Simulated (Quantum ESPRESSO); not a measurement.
# Collinear magnetic orders of BaFeF4 with Quantum ESPRESSO, part 2 of 2

Does BaFeF4 prefer parallel or opposed moments?

Quantum ESPRESSO 7.5; LDA with U = 4.5 eV on Fe d (ortho-atomic projectors); plane waves with GBRV 1.5 LDA potentials, no spin-orbit coupling.

So far, absolute magnetization (μB): step 2 (run 1, typed as ferro ++) 8.03.

## 3. Run 2, typed as antiferro +−

The input, pw.in:

```
&CONTROL
  calculation = 'scf'
  prefix = 'pwscf'
  outdir = './tmp'
  pseudo_dir = './pseudo'
  disk_io = 'nowf'
/
&SYSTEM
  ibrav = 0
  celldm(1) = 8
  nat = 12
  ntyp = 4
  ecutwfc = 40
  ecutrho = 280
  nbnd = 70
  occupations = 'smearing'
  smearing = 'fd'
  degauss = 0.00367493
  nspin = 2
  starting_magnetization(1) = 0
  starting_magnetization(2) = 0.25
  starting_magnetization(3) = -0.25
  starting_magnetization(4) = 0
/
&ELECTRONS
  conv_thr = 2.4d-08
  electron_maxstep = 150
  mixing_beta = 0.3
/
ATOMIC_SPECIES
Ba    137.3270 ba_lda_v1.uspp.F.UPF
Fe1    55.8450 fe_lda_v1.5.uspp.F.UPF
Fe2    55.8450 fe_lda_v1.5.uspp.F.UPF
F      18.9984 f_lda_v1.4.uspp.F.UPF
CELL_PARAMETERS alat
   0.5007774230258   -1.7566185407224    0.0000000000000
   0.5007774230258    1.7566185407224    0.0000000000000
   0.0000000000000    0.0000000000000    1.3780827763833
ATOMIC_POSITIONS crystal
Ba      0.1507600000    0.8492400000    0.9600000000
Ba      0.8492400000    0.1507600000    0.4600000000
Fe1     0.5864700000    0.4135300000    0.5011600000
Fe2     0.4135300000    0.5864700000    0.0011600000
F       0.0799000000    0.9201000000    0.5074000000
F       0.9201000000    0.0799000000    0.0074000000
F       0.6690000000    0.3310000000    0.2236000000
F       0.3310000000    0.6690000000    0.7236000000
F       0.6989000000    0.3011000000    0.6990000000
F       0.3011000000    0.6989000000    0.1990000000
F       0.4689000000    0.5311000000    0.3355000000
F       0.5311000000    0.4689000000    0.8355000000
K_POINTS automatic
6 6 6 0 0 0
HUBBARD {ortho-atomic}
U Fe1-3d 4.5000
U Fe2-3d 4.5000
```

Launch:

```console
$ OMP_NUM_THREADS=1 mpirun -n 4 pw.x -nk 4 -in pw.in > pw.out
```

The log of the run:

```text
[banner, memory and clock lines left out]
Program PWSCF v.7.5 starts

     Message from routine setup:
     using ibrav=0 with symmetry is DISCOURAGED, use correct ibrav instead

     bravais-lattice index     =            0
     lattice parameter (alat)  =       8.0000  a.u.
     unit-cell volume          =    1241.3592 (a.u.)^3
     number of atoms/cell      =           12
     number of atomic types    =            4
     number of electrons       =       108.00
     number of Kohn-Sham states=           70
     kinetic-energy cutoff     =      40.0000  Ry
     charge density cutoff     =     280.0000  Ry
     scf convergence threshold =      2.4E-08
     mixing beta               =       0.3000
     number of iterations used =            8  plain     mixing
     Exchange-correlation=  SLA  PZ   NOGX NOGC
                           (   1   1   0   0   0   0   0)
     Hubbard projectors: ortho-atomic
     Hubbard parameters of DFT+U (Dudarev formulation) in eV:
     U(Fe1-3d) =  4.5000
     U(Fe2-3d) =  4.5000

     Internal variables: lda_plus_u =T, lda_plus_u_kind = 0

     Internal variables: orbital_resolved =F, hub_pot_fix =F, apply_U = F

     celldm(1)=   8.000000  celldm(2)=   0.000000  celldm(3)=   0.000000
     celldm(4)=   0.000000  celldm(5)=   0.000000  celldm(6)=   0.000000

     crystal axes: (cart. coord. in units of alat)
               a(1) = (   0.500777  -1.756619   0.000000 )
               a(2) = (   0.500777   1.756619   0.000000 )
               a(3) = (   0.000000   0.000000   1.378083 )

     reciprocal axes: (cart. coord. in units 2 pi/alat)
               b(1) = (  0.998448 -0.284638  0.000000 )
               b(2) = (  0.998448  0.284638 -0.000000 )
               b(3) = ( -0.000000  0.000000  0.725646 )

     PseudoPot. # 1 for Ba read from file:
     ba_lda_v1.uspp.F.UPF
     Pseudo is Ultrasoft + core correction, Zval = 10.0

     PseudoPot. # 2 for Fe read from file:
     fe_lda_v1.5.uspp.F.UPF
     Pseudo is Ultrasoft + core correction, Zval = 16.0

     PseudoPot. # 3 for Fe read from file:
     fe_lda_v1.5.uspp.F.UPF
     Pseudo is Ultrasoft + core correction, Zval = 16.0

     PseudoPot. # 4 for F  read from file:
     f_lda_v1.4.uspp.F.UPF
     Pseudo is Ultrasoft, Zval =  7.0

     atomic species   valence    mass     pseudopotential
     Ba               10.00   137.32700     Ba( 1.00)
     Fe1              16.00    55.84500     Fe( 1.00)
     Fe2              16.00    55.84500     Fe( 1.00)
     F                 7.00    18.99840     F ( 1.00)

     Starting magnetic structure
     atomic species   magnetization
     Ba              0.000
     Fe1             0.250
     Fe2            -0.250
     F               0.000

      2 Sym. Ops. (no inversion) found

   Cartesian axes

     site n.     atom                  positions (alat units)
         1        Ba     tau(   1) = (   0.5007774   1.2269629   1.3229595  )
         2        Ba     tau(   2) = (   0.5007774  -1.2269629   0.6339181  )
         3        Fe1    tau(   3) = (   0.5007774  -0.3037896   0.6906400  )
         4        Fe2    tau(   4) = (   0.5007774   0.3037896   0.0015986  )
         5        F      tau(   5) = (   0.5007774   1.4759109   0.6992392  )
         6        F      tau(   6) = (   0.5007774  -1.4759109   0.0101978  )
         7        F      tau(   7) = (   0.5007774  -0.5937371   0.3081393  )
         8        F      tau(   8) = (   0.5007774   0.5937371   0.9971807  )
         9        F      tau(   9) = (   0.5007774  -0.6987829   0.9632799  )
        10        F      tau(  10) = (   0.5007774   0.6987829   0.2742385  )
        11        F      tau(  11) = (   0.5007774   0.1092617   0.4623468  )
        12        F      tau(  12) = (   0.5007774  -0.1092617   1.1513882  )

     number of k points=    68  Fermi-Dirac smearing, width (Ry)=  0.0037
                       cart. coord. in units 2pi/alat
        k(    1) = (   0.0000000   0.0000000   0.0000000), wk =   0.0046296
        k(    2) = (   0.0000000   0.0000000   0.1209410), wk =   0.0092593
        k(    3) = (   0.0000000   0.0000000   0.2418819), wk =   0.0092593
        k(    4) = (   0.0000000   0.0000000  -0.3628229), wk =   0.0046296
        k(    5) = (   0.1664079   0.0474396   0.0000000), wk =   0.0185185
        [... 63 further k-points ...]

     Dense  grid:    98329 G-vectors     FFT dimensions: (  80,  80,  60)

     Smooth grid:    42401 G-vectors     FFT dimensions: (  60,  60,  45)

     Check: negative core charge=   -0.000017
     Generating pointlists ...
     new r_m :   0.2566 (alat units)  2.0525 (a.u.) for type    1
     new r_m :   0.1947 (alat units)  1.5574 (a.u.) for type    2
     new r_m :   0.1947 (alat units)  1.5574 (a.u.) for type    3
     new r_m :   0.1947 (alat units)  1.5574 (a.u.) for type    4

     Initial potential from superposition of free atoms

     starting charge     105.9746, renormalised to     108.0000

     negative rho (up, down):  1.007E-01 1.007E-01

     STARTING HUBBARD OCCUPATIONS:

     =================== HUBBARD OCCUPATIONS ===================
     ------------------------ ATOM    3 ------------------------
     Tr[ns(  3)] (up, down, total) =   5.00000  0.00000  5.00000
     Atomic magnetic moment for atom   3 =   5.00000
     [... lines left out ...]
     ------------------------ ATOM    4 ------------------------
     Tr[ns(  4)] (up, down, total) =   0.00000  5.00000  5.00000
     Atomic magnetic moment for atom   4 =  -5.00000
     [... lines left out ...]
     Number of occupied Hubbard levels =   10.0000

     Atomic wfc used for Hubbard projectors are orthogonalized

     Starting wfcs are   84 randomized atomic wfcs

     Self-consistent Calculation

     iteration #  1     ecut=    40.00 Ry     beta= 0.30
     Davidson diagonalization with overlap
     ethr =  1.00E-02,  avg # of iterations =  2.0

     =================== HUBBARD OCCUPATIONS ===================
     ------------------------ ATOM    3 ------------------------
     Tr[ns(  3)] (up, down, total) =   4.98137  1.23401  6.21538
     Atomic magnetic moment for atom   3 =   3.74736
     [... lines left out ...]
     ------------------------ ATOM    4 ------------------------
     Tr[ns(  4)] (up, down, total) =   1.23404  4.98136  6.21540
     Atomic magnetic moment for atom   4 =  -3.74732
     [... lines left out ...]
     Number of occupied Hubbard levels =   12.4308

     Threshold (ethr) on eigenvalues was too large:
     Diagonalizing with lowered threshold

     Davidson diagonalization with overlap
     ethr =  4.49E-04,  avg # of iterations =  1.9

     negative rho (up, down):  9.759E-02 9.759E-02

     total energy              =   -1030.68660631 Ry
     estimated scf accuracy    <       0.48063085 Ry

     total magnetization       =     0.00 Bohr mag/cell
     absolute magnetization    =     7.89 Bohr mag/cell

     iteration #  2     ecut=    40.00 Ry     beta= 0.30
     Davidson diagonalization with overlap
     ethr =  4.45E-04,  avg # of iterations =  2.4

     negative rho (up, down):  9.605E-02 9.605E-02

     total energy              =   -1030.81254738 Ry
     estimated scf accuracy    <       0.27432496 Ry

     total magnetization       =     0.00 Bohr mag/cell
     absolute magnetization    =     7.89 Bohr mag/cell

     [... further iterations left out ...]

     iteration # 25     ecut=    40.00 Ry     beta= 0.30
     Davidson diagonalization with overlap
     ethr =  1.32E-09,  avg # of iterations =  4.0

     negative rho (up, down):  9.220E-02 9.220E-02

     total energy              =   -1030.86894595 Ry
     estimated scf accuracy    <       0.00000023 Ry

     total magnetization       =     0.00 Bohr mag/cell
     absolute magnetization    =     7.92 Bohr mag/cell

     iteration # 26     ecut=    40.00 Ry     beta= 0.30
     Davidson diagonalization with overlap
     ethr =  2.14E-10,  avg # of iterations =  4.8

     negative rho (up, down):  9.220E-02 9.220E-02

     Magnetic moment per site  (integrated on atomic sphere of radius R)
     atom   1 (R=0.257)  charge=  6.2601  magn= -0.0002
     atom   2 (R=0.257)  charge=  6.2601  magn=  0.0002
     atom   3 (R=0.195)  charge= 13.1865  magn=  3.4138
     atom   4 (R=0.195)  charge= 13.1865  magn= -3.4138
     atom   5 (R=0.195)  charge=  6.4639  magn=  0.0479
     atom   6 (R=0.195)  charge=  6.4639  magn= -0.0479
     atom   7 (R=0.195)  charge=  6.4811  magn=  0.0332
     atom   8 (R=0.195)  charge=  6.4811  magn= -0.0332
     atom   9 (R=0.195)  charge=  6.4893  magn=  0.0357
     atom  10 (R=0.195)  charge=  6.4893  magn= -0.0357
     atom  11 (R=0.195)  charge=  6.4902  magn=  0.0166
     atom  12 (R=0.195)  charge=  6.4902  magn= -0.0166

     End of self-consistent calculation

     =================== HUBBARD OCCUPATIONS ===================
     ------------------------ ATOM    3 ------------------------
     Tr[ns(  3)] (up, down, total) =   4.96120  1.17079  6.13199
     Atomic magnetic moment for atom   3 =   3.79042
     [... lines left out ...]
     ------------------------ ATOM    4 ------------------------
     Tr[ns(  4)] (up, down, total) =   1.17079  4.96120  6.13199
     Atomic magnetic moment for atom   4 =  -3.79042
     [... lines left out ...]
     Number of occupied Hubbard levels =   12.2640

     Number of k-points >= 100: set verbosity='high' to print the bands.

     the Fermi energy is     8.0508 ev

!    total energy              =   -1030.86899337 Ry
     estimated scf accuracy    <       0.00000001 Ry
     smearing contrib. (-TS)   =      -0.00000000 Ry
     internal energy E=F+TS    =   -1030.86899337 Ry

     The total energy is F=E-TS. E is the sum of the following terms:
     one-electron contribution =    -649.67672986 Ry
     hartree contribution      =     379.59691448 Ry
     xc contribution           =    -186.80079030 Ry
     ewald contribution        =    -574.07218331 Ry
     Hubbard energy            =       0.08379563 Ry

     total magnetization       =     0.00 Bohr mag/cell
     absolute magnetization    =     7.92 Bohr mag/cell

     convergence has been achieved in  26 iterations
```

Wall time 11 min (4 MPI ranks of Intel Xeon Platinum 8488C (Sapphire Rapids), shared host); peak memory 2 GiB; 45 min of CPU time.

Spin moment in the atom's sphere by atom:

```tsv
atom	spin moment in the atom's sphere (μB)
Ba1	0.00
Ba2	0.00
Fe3	3.41
Fe4	-3.41
F5	0.05
F6	-0.05
F7	0.03
F8	-0.03
F9	0.04
F10	-0.04
F11	0.02
F12	-0.02
```

Read from the output:

```
smearing term TS       : 4.52e-12 eV
magnetization          : 0 μB
absolute magnetization : 7.925 μB
final state            : antiferromagnetic
```

Spin density in the bc plane of the conventional cell at fractional x = 0.000, with atoms of Ba and Fe and F within 0.2 Å of it.

Values in e/Å³, 9 rows by 16 columns, each cell a mean:
```
 0.0  0.0  0.0  0.0  0.0  0.0  0.0  0.0 -0.3 -3.1 -0.2  0.0  0.0  0.0  0.0  0.0
 0.0  0.0  0.0  0.0  0.0  0.0  0.0  0.0  0.0 -0.1  0.0  0.0  0.0  0.0  0.0  0.0
 0.0  0.0  0.0  0.0  0.0  0.0  0.0  0.0  0.0  0.0 -0.1  0.0  0.0  0.0  0.0  0.0
 0.0  0.0  0.0  0.0  0.0  0.1  1.6  0.4  0.0  0.0  0.0  0.0  0.0  0.0  0.0  0.0
 0.0  0.0  0.0  0.0  0.0  0.1  5.3  1.3  0.0  0.0  0.0  0.0  0.0  0.0  0.1  0.0
 0.0  0.0  0.0  0.0  0.0  0.0  0.6  0.2  0.0  0.0  0.0  0.0  0.0  0.0  0.0  0.0
 0.0  0.0  0.0  0.0  0.0  0.1  0.0  0.0  0.0  0.0  0.0  0.0  0.0  0.0  0.0  0.0
 0.0  0.0  0.0  0.0  0.0  0.0  0.0  0.0 -0.1 -0.3  0.0  0.0  0.0  0.0  0.0  0.0
 0.0 -0.1  0.0  0.0  0.0  0.0  0.0  0.0 -0.5 -4.8 -0.3  0.0  0.0  0.0  0.0  0.0
```
Columns run along b (14.9 Å), rows up along c (5.8 Å), edges of the conventional cell, whose origin can differ from the input's. Atoms in or near the plane, at fractional coordinates: Ba at (0.85, 0.96), Ba at (0.15, 0.46), Fe at (0.41, 0.50), Fe at (0.59, 0.00), F at (0.92, 0.51), F at (0.08, 0.01), F at (0.33, 0.22), F at (0.67, 0.72), F at (0.30, 0.70), F at (0.70, 0.20), F at (0.53, 0.34), F at (0.47, 0.84).

Valence density in the bc plane of the conventional cell at fractional x = 0.000, with atoms of Ba and Fe and F within 0.2 Å of it. It is the smooth field of the valence electrons, not physical close to the nuclei.

Ten steps, logarithmic in the rise over the least value, from '0' (-1 e/Å³) to '9' (23 e/Å³), each cell a mean:
```
446775433333333334455447996444444551255433
444554433334444344577545664444444454454433
344444333344444444688644444555444455544433
333333333445765444577544445786444444444433
333344444446886444444443445787443344444443
333444444446775444444433344665443333444444
334445554444554468754433344444433334457654
434455445444444589964444434444333334468864
334454045444444589854454443333333334467754
334455455444444456544676443444433333445544
333445554444455544445787544444443333344443
333444444444578644444676444467644333333333
334444443344588644344444444578754444443333
344444433334566544334444444467654444444333
446764433334444443333446875445544455554433
457875433333344433444448997444444554454433
```
Columns run along b (14.9 Å), rows up along c (5.8 Å), edges of the conventional cell, whose origin can differ from the input's. Atoms in or near the plane, at fractional coordinates: Ba at (0.85, 0.96), Ba at (0.15, 0.46), Fe at (0.41, 0.50), Fe at (0.59, 0.00), F at (0.92, 0.51), F at (0.08, 0.01), F at (0.33, 0.22), F at (0.67, 0.72), F at (0.30, 0.70), F at (0.70, 0.20), F at (0.53, 0.34), F at (0.47, 0.84).

## 4. The states side by side

An order is kept where moments of 0.15 μB or more survive with the typed signs; meshes match where a doubled cell samples the same k points as the first cell.

Orders:

```tsv
start	final state	typed order kept	energy over the lowest (meV a seeded atom)	largest site moment (μB)	net moment (μB a cell of the first run)	mesh matched	CPU time (s)
ferro ++	ferromagnetic	yes	10.01	3.42	8	yes	2080
antiferro +-	antiferromagnetic	yes	0	3.414	0	yes	2688
```

## 5. Occupations of the corrected shells in the lowest state

Occupations of the Hubbard shells:

```tsv
block	type	shell	spin	electrons	occupation numbers
3	Fe1	3d	up	4.961	0.988 0.992 0.993 0.994 0.994
3	Fe1	3d	down	1.171	0.024 0.027 0.063 0.086 0.971
4	Fe2	3d	up	1.171	0.024 0.027 0.063 0.086 0.971
4	Fe2	3d	down	4.961	0.988 0.992 0.993 0.994 0.994
```

## 6. Results

| Quantity | Value |
| --- | --- |
| lowest state found | antiferromagnetic (from antiferro +-) |
| largest site moment | 3.41 μB |
| next state with moments | ferromagnetic, 10.0 meV a seeded atom higher |

In words: Only these 2 starts were compared; other wavevectors, canted and longer-period orders were not.

[Logs and program files are shortened in this print: banners, set-up blocks, solver, clock and traceback lines can be left out without a mark of their own.]

[Logs are printed without paths, hosts, clocks, repeated set-up lines and the standing remarks that a program may print on its own settings, such as how far it seeks lower states.]

[Hosts, paths, dates, database ids (printed as entryN), source tags and the programs' standing remarks are cut or masked in the printed files.]

[Where a cell is said to come from a database of computed structures, the database is the Materials Project.]
